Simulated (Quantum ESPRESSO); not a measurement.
## Hf (Hafnium): converging a phonon run

Aim: how the phonons of Hf (Hafnium) move with one setting, and at what cost.

Method: DFT LDA, scalar-relativistic, plane waves, PseudoDojo norm-conserving pseudopotentials, in Quantum ESPRESSO 7.5.

## 1. Starting point

The structure is hexagonal, space group P6_3/mmc (No. 194). Conventional cell: a = 3.197 Å, b = 3.197 Å, c = 5.058 Å, α = 90.00°, β = 90.00°, γ = 120.00°. Nearest to Hf lie 12 Hf at 3.13 to 3.20 Å.

## 2. A probe with smearing

Before anything dear is run, a loose run with smearing shows whether this is a metal and how far the cell is from rest.

Contents of probe.in:

```
&control
   calculation = 'scf'
   prefix = 'x'
   outdir = './tmp'
   pseudo_dir = './pseudo'
   tprnfor = .true.
   tstress = .true.
   verbosity = 'high'
/
&system
   ibrav = 4
   celldm(1) = 6.0408875
   celldm(3) = 1.58219414
   nat = 2
   ntyp = 1
   ecutwfc = 58.0
   occupations = 'smearing'
   smearing = 'gaussian'
   degauss = 0.01
/
&electrons
   conv_thr = 1.0d-07
   mixing_beta = 0.7
   electron_maxstep = 100
/
ATOMIC_SPECIES
 Hf    178.4900  Hf.upf
ATOMIC_POSITIONS crystal
 Hf     0.333333330   0.666666670   0.250000000
 Hf     0.666666670   0.333333330   0.750000000
K_POINTS automatic
 6 6 4 0 0 0
```

The run is started by

```console
> OMP_NUM_THREADS=1 mpirun -n 4 pw.x -nk 4 -in probe.in > probe.out
```

Output:

```text
[banners, grids, parts of the stress and lines that vanish by symmetry left out]
Program PWSCF v.7.5
     bravais-lattice index     =            4
     lattice parameter (alat)  =       6.0409  a.u.
[...]
kinetic-energy cutoff     =      58.0000  Ry
     charge density cutoff     =     232.0000  Ry
     scf convergence threshold =      1.0E-07
[...]
Exchange-correlation= SLA  PW   NOGX NOGC
                           (   1   4   0   0   0   0   0)
[...]
24 Sym. Ops., with inversion, found (12 have fractional translation)
[...]
(     0          1          0      )
                  (     0          0          1      )
[...]
(  0.0000000  1.0000000  0.0000000 )
                  (  0.0000000  0.0000000  1.0000000 )
[...]
(     0         -1          0      )       (  0.0000000 )
[...]
(  0.0000000  0.0000000  1.0000000 )
[...]
(    -1          0          0      )
                  (     0          0          1      )
[...]
( -0.8660254 -0.5000000  0.0000000 )
                  (  0.0000000  0.0000000  1.0000000 )
[...]
number of k points=    21  Gaussian smearing, width (Ry)=  0.0100
[...]
End of self-consistent calculation
[...]
the Fermi energy is    14.3076 ev
!    total energy              =    -225.77989457 Ry
[...]
convergence has been achieved in   5 iterations
[...]
atom    1 type  1   force =     0.00000000    0.00000000    0.00000000
     atom    2 type  1   force =    -0.00000000   -0.00000000    0.00000000
[...]
Total force =     0.000000     Total SCF correction =     0.000000
[...]
total   stress  (Ry/bohr**3)                   (kbar)     P=      -85.94
[...]
XML data file, charge density, pseudopotentials, collected wavefunctions

   JOB DONE.
```

Elapsed: 2.7 s, on 4 MPI ranks of Arm Neoverse V2, shared host.

Numbers from this step:

```yaml
volume_per_atom: 22.38 Å³
pressure: -8.594 GPa
gap_on_the_k_mesh: 0 eV
```

No gap opens on this mesh, so smearing is kept; the start stands at -8.6 GPa.

## 3. Relaxing the cell and atoms

The relaxation runs at a cutoff a fifth above that of the response, since stress converges more slowly with the basis than frequencies do. Forces and stress are brought to rest with tight thresholds.

Contents of relax.in:

```
&control
   calculation = 'vc-relax'
   prefix = 'x'
   outdir = './tmp'
   pseudo_dir = './pseudo'
   tprnfor = .true.
   tstress = .true.
   forc_conv_thr = 2.0d-05
   etot_conv_thr = 1.0d-07
   nstep = 40
/
&system
   ibrav = 4
   celldm(1) = 6.0408875
   celldm(3) = 1.58219414
   nat = 2
   ntyp = 1
   ecutwfc = 70
   occupations = 'smearing'
   smearing = 'mv'
   degauss = 0.02
/
&electrons
   conv_thr = 1.0d-11
   mixing_beta = 0.7
   electron_maxstep = 100
/
&ions
/
&cell
   press_conv_thr = 0.2
/
ATOMIC_SPECIES
 Hf    178.4900  Hf.upf
ATOMIC_POSITIONS crystal
 Hf     0.333333330   0.666666670   0.250000000
 Hf     0.666666670   0.333333330   0.750000000
K_POINTS automatic
 15 15 8 0 0 0
```

The run is started by

```console
> OMP_NUM_THREADS=1 mpirun -n 4 pw.x -nk 4 -in relax.in > relax.out
```

Output:

```text
[banners, grids, parts of the stress and lines that vanish by symmetry left out]
[banner, memory and clock lines left out]
Program PWSCF v.7.5

[...]
kinetic-energy cutoff     =      70.0000  Ry
     charge density cutoff     =     280.0000  Ry
     scf convergence threshold =      1.0E-11
[...]
energy convergence thresh.=      1.0E-07
     force convergence thresh. =      2.0E-05
     press convergence thresh. =      2.0E-01
     Exchange-correlation= SLA  PW   NOGX NOGC
                           (   1   4   0   0   0   0   0)
[...]
24 Sym. Ops., with inversion, found (12 have fractional translation)
[...]
number of k points=   135  Marzari-Vanderbilt smearing, width (Ry)=  0.0200
[...]
End of self-consistent calculation
[...]
the Fermi energy is    14.2521 ev
!    total energy              =    -225.78134658 Ry
[...]
convergence has been achieved in   8 iterations
[...]
atom    1 type  1   force =    -0.00000000   -0.00000000    0.00000000
     atom    2 type  1   force =     0.00000000    0.00000000    0.00000000
     Total force =     0.000000     Total SCF correction =     0.000000
[...]
total   stress  (Ry/bohr**3)                   (kbar)     P=      -87.83
[...]
number of bfgs steps    =   0
[...]
CELL_PARAMETERS (alat=  6.04088750)
[...]
ATOMIC_POSITIONS (crystal)
Hf               0.3333333300        0.6666666700        0.2500000000
Hf               0.6666666700        0.3333333300        0.7500000000
[...]
New effective cutoffs (rho, wfc):  288.55   72.19
[...]
End of self-consistent calculation
[...]
the Fermi energy is    15.0129 ev
!    total energy              =    -225.78737796 Ry
[...]
convergence has been achieved in   6 iterations
[...]
atom    1 type  1   force =     0.00000000   -0.00000000    0.00000000
     atom    2 type  1   force =    -0.00000000    0.00000000    0.00000000
     Total force =     0.000000     Total SCF correction =     0.000000
[...]
total   stress  (Ry/bohr**3)                   (kbar)     P=      -43.76
[...]
number of bfgs steps    =   1
[...]
CELL_PARAMETERS (alat=  6.04088750)
[...]
ATOMIC_POSITIONS (crystal)
Hf               0.3333333300        0.6666666700        0.2500000000
Hf               0.6666666700        0.3333333300        0.7500000000
[...]
New effective cutoffs (rho, wfc):  296.96   74.30
[...]
End of self-consistent calculation
[...]
the Fermi energy is    15.7643 ev
!    total energy              =    -225.78903310 Ry
[...]
convergence has been achieved in   8 iterations
[...]
atom    1 type  1   force =    -0.00000000   -0.00000000    0.00000000
     atom    2 type  1   force =     0.00000000    0.00000000   -0.00000000
     Total force =     0.000000     Total SCF correction =     0.000000
[...]
total   stress  (Ry/bohr**3)                   (kbar)     P=        5.09
[...]
number of bfgs steps    =   2
[...]
CELL_PARAMETERS (alat=  6.04088750)
[...]
ATOMIC_POSITIONS (crystal)
[...]
New effective cutoffs (rho, wfc):  296.02   74.05
[...]
End of self-consistent calculation
[...]
the Fermi energy is    15.6862 ev
!    total energy              =    -225.78905431 Ry
[...]
total   stress  (Ry/bohr**3)                   (kbar)     P=       -0.11
[...]
number of bfgs steps    =   4
[...]
CELL_PARAMETERS (alat=  6.04088750)
[...]
ATOMIC_POSITIONS (crystal)
[...]
New effective cutoffs (rho, wfc):  295.98   74.04
[...]
the Fermi energy is    15.6892 ev
!    total energy              =    -225.78905578 Ry
[...]
convergence has been achieved in   4 iterations
[...]
atom    1 type  1   force =    -0.00000000    0.00000000    0.00000000
     atom    2 type  1   force =     0.00000000   -0.00000000   -0.00000000
     Total force =     0.000000     Total SCF correction =     0.000000
[...]
total   stress  (Ry/bohr**3)                   (kbar)     P=       -0.06
[...]
number of bfgs steps    =   5
[...]
CELL_PARAMETERS (alat=  6.04088750)
[...]
ATOMIC_POSITIONS (crystal)
[...]
New effective cutoffs (rho, wfc):  295.94   74.07
[...]
the Fermi energy is    15.6901 ev
!    total energy              =    -225.78905627 Ry
[...]
convergence has been achieved in   5 iterations
[...]
atom    1 type  1   force =    -0.00000000    0.00000000    0.00000000
     atom    2 type  1   force =     0.00000000   -0.00000000   -0.00000000
     Total force =     0.000000     Total SCF correction =     0.000000
[...]
total   stress  (Ry/bohr**3)                   (kbar)     P=       -0.01
[...]
number of bfgs steps    =   6
[...]
CELL_PARAMETERS (alat=  6.04088750)
[...]
ATOMIC_POSITIONS (crystal)
[...]
New effective cutoffs (rho, wfc):  295.92   74.08
[...]
End of self-consistent calculation
[...]
the Fermi energy is    15.6903 ev
!    total energy              =    -225.78905629 Ry
[...]
convergence has been achieved in   4 iterations
[...]
atom    1 type  1   force =     0.00000000    0.00000000   -0.00000000
     atom    2 type  1   force =    -0.00000000   -0.00000000    0.00000000
     Total force =     0.000000     Total SCF correction =     0.000000
[...]
total   stress  (Ry/bohr**3)                   (kbar)     P=        0.00
[...]
bfgs converged in   8 scf cycles and   7 bfgs steps
[...]
End of BFGS Geometry Optimization
     Final enthalpy           =    -225.7890562883 Ry
     File ./tmp/x.bfgs deleted, as requested
[...]
CELL_PARAMETERS (alat=  6.04088750)
[...]
ATOMIC_POSITIONS (crystal)
Hf               0.3333333300        0.6666666700        0.2500000000
Hf               0.6666666700        0.3333333300        0.7500000000
[...]
Final scf calculation at the relaxed structure.
[...]
kinetic-energy cutoff     =      70.0000  Ry
     charge density cutoff     =     280.0000  Ry
     scf convergence threshold =      1.0E-13
[...]
press convergence thresh. =      2.0E-01
     Exchange-correlation= SLA  PW   NOGX NOGC
                           (   1   4   0   0   0   0   0)
[...]
24 Sym. Ops., with inversion, found (12 have fractional translation)
[...]
number of k points=   135  Marzari-Vanderbilt smearing, width (Ry)=  0.0200
[...]
c_bands:  1 eigenvalues not converged
     c_bands:  1 eigenvalues not converged
     c_bands:  1 eigenvalues not converged
     c_bands:  1 eigenvalues not converged
     c_bands:  1 eigenvalues not converged
     c_bands:  1 eigenvalues not converged
[...]
End of self-consistent calculation
[...]
the Fermi energy is    15.6903 ev
!    total energy              =    -225.78904022 Ry
[...]
convergence has been achieved in   9 iterations
[...]
atom    1 type  1   force =    -0.00000000   -0.00000000    0.00000000
     atom    2 type  1   force =     0.00000000    0.00000000   -0.00000000
     Total force =     0.000000     Total SCF correction =     0.000000
[...]
total   stress  (Ry/bohr**3)                   (kbar)     P=       -0.05
[...]
XML data file, charge density, pseudopotentials, collected wavefunctions
```

The job ended after 2.7 min (4 MPI ranks; 11 min of CPU time).

The steps of the relaxation:

```
step  energy less that of the first step (eV)  largest force (eV/Å)  pressure (GPa)  volume (Å³)
   1                                   0.0000                0.0000           -8.78        44.76
   2                                  -0.0821                0.0000           -4.38        42.79
   3                                  -0.1046                0.0000            0.51        40.99
   4                                  -0.1049                0.0000           -0.03        41.17
   5                                  -0.1049                0.0000           -0.01        41.17
   6                                  -0.1049                0.0000           -0.01        41.16
   7                                  -0.1049                0.0000            0.00        41.16
   8                                  -0.1049                0.0000            0.00        41.16
   9                                  -0.1047                0.0000           -0.01        41.16
```

```
conventional cell, symmetrised  before  after  change
                         a (Å)   3.197  3.107  -2.8 %
                         b (Å)   3.197  3.107  -2.8 %
                         c (Å)   5.058  4.922  -2.7 %
              volume (Å³/atom)   22.38  20.58  -8.0 %
```

The relaxed structure:

```
Hf
1.0
     3.10742    0.00000    0.00000
    -1.55371    2.69111    0.00000
     0.00000    0.00000    4.92199
Hf
2
Cartesian
  0.0000 1.7941 1.2305
  1.5537 0.8970 3.6915
```

The last row of the table of steps is pw.x's closing run on a basis chosen anew for the final cell, so its energy can jump.

This step gave:

```yaml
volume_per_atom: 20.58 Å³
pressure: -0.005 GPa
```

The volume changes by -8.0 % from the cell with which this run began.

## 4. Self-consistent run for the response

The response is built on this ground state, so it is converged far tighter than an energy would need. Smearing stays on, as the first look found no gap above 0.3 eV.

Contents of scf.in:

```
&control
   calculation = 'scf'
   prefix = 'x'
   outdir = './tmp'
   pseudo_dir = './pseudo'
   tprnfor = .true.
   tstress = .true.
/
&system
   ibrav = 4
   celldm(1) = 5.87217501
   celldm(3) = 1.58394751
   nat = 2
   ntyp = 1
   ecutwfc = 58.0
   occupations = 'smearing'
   smearing = 'mv'
   degauss = 0.02
/
&electrons
   conv_thr = 1.0d-12
   mixing_beta = 0.7
   electron_maxstep = 100
/
ATOMIC_SPECIES
 Hf    178.4900  Hf.upf
ATOMIC_POSITIONS crystal
 Hf     0.333333333   0.666666667   0.250000000
 Hf     0.666666667   0.333333333   0.750000000
K_POINTS automatic
 15 15 8 0 0 0
```

The run is started by

```console
> OMP_NUM_THREADS=1 mpirun -n 4 pw.x -nk 4 -in scf.in > scf.out
```

Output:

```text
[banners, grids, parts of the stress and lines that vanish by symmetry left out]
[banner, memory and clock lines left out]
Program PWSCF v.7.5

[...]
kinetic-energy cutoff     =      58.0000  Ry
     charge density cutoff     =     232.0000  Ry
     scf convergence threshold =      1.0E-12
[...]
Exchange-correlation= SLA  PW   NOGX NOGC
                           (   1   4   0   0   0   0   0)
[...]
24 Sym. Ops., with inversion, found (12 have fractional translation)
[...]
number of k points=   135  Marzari-Vanderbilt smearing, width (Ry)=  0.0200
[...]
End of self-consistent calculation
[...]
the Fermi energy is    15.6903 ev
!    total energy              =    -225.78897309 Ry
[...]
convergence has been achieved in   8 iterations
[...]
atom    1 type  1   force =    -0.00000000    0.00000000    0.00000000
     atom    2 type  1   force =     0.00000000   -0.00000000    0.00000000
     Total force =     0.000000     Total SCF correction =     0.000000
[...]
total   stress  (Ry/bohr**3)                   (kbar)     P=       -0.05
[...]
XML data file, charge density, pseudopotentials, collected wavefunctions
```

It took 16 s on 4 MPI ranks; 63 s of CPU time.

The cell stands at -0.005 GPa, close enough for phonons.

(Part 1 of 8 ends here.)

[Host names and launcher messages were left out of these logs when they were recorded.]

[Logs are printed without paths, hosts, clocks, repeated set-up lines and the standing remarks that a program may print on its own settings, such as how far it seeks lower states.]

[Hosts, paths, dates, database ids (printed as entryN), source tags and the programs' standing remarks are cut or masked in the printed files.]
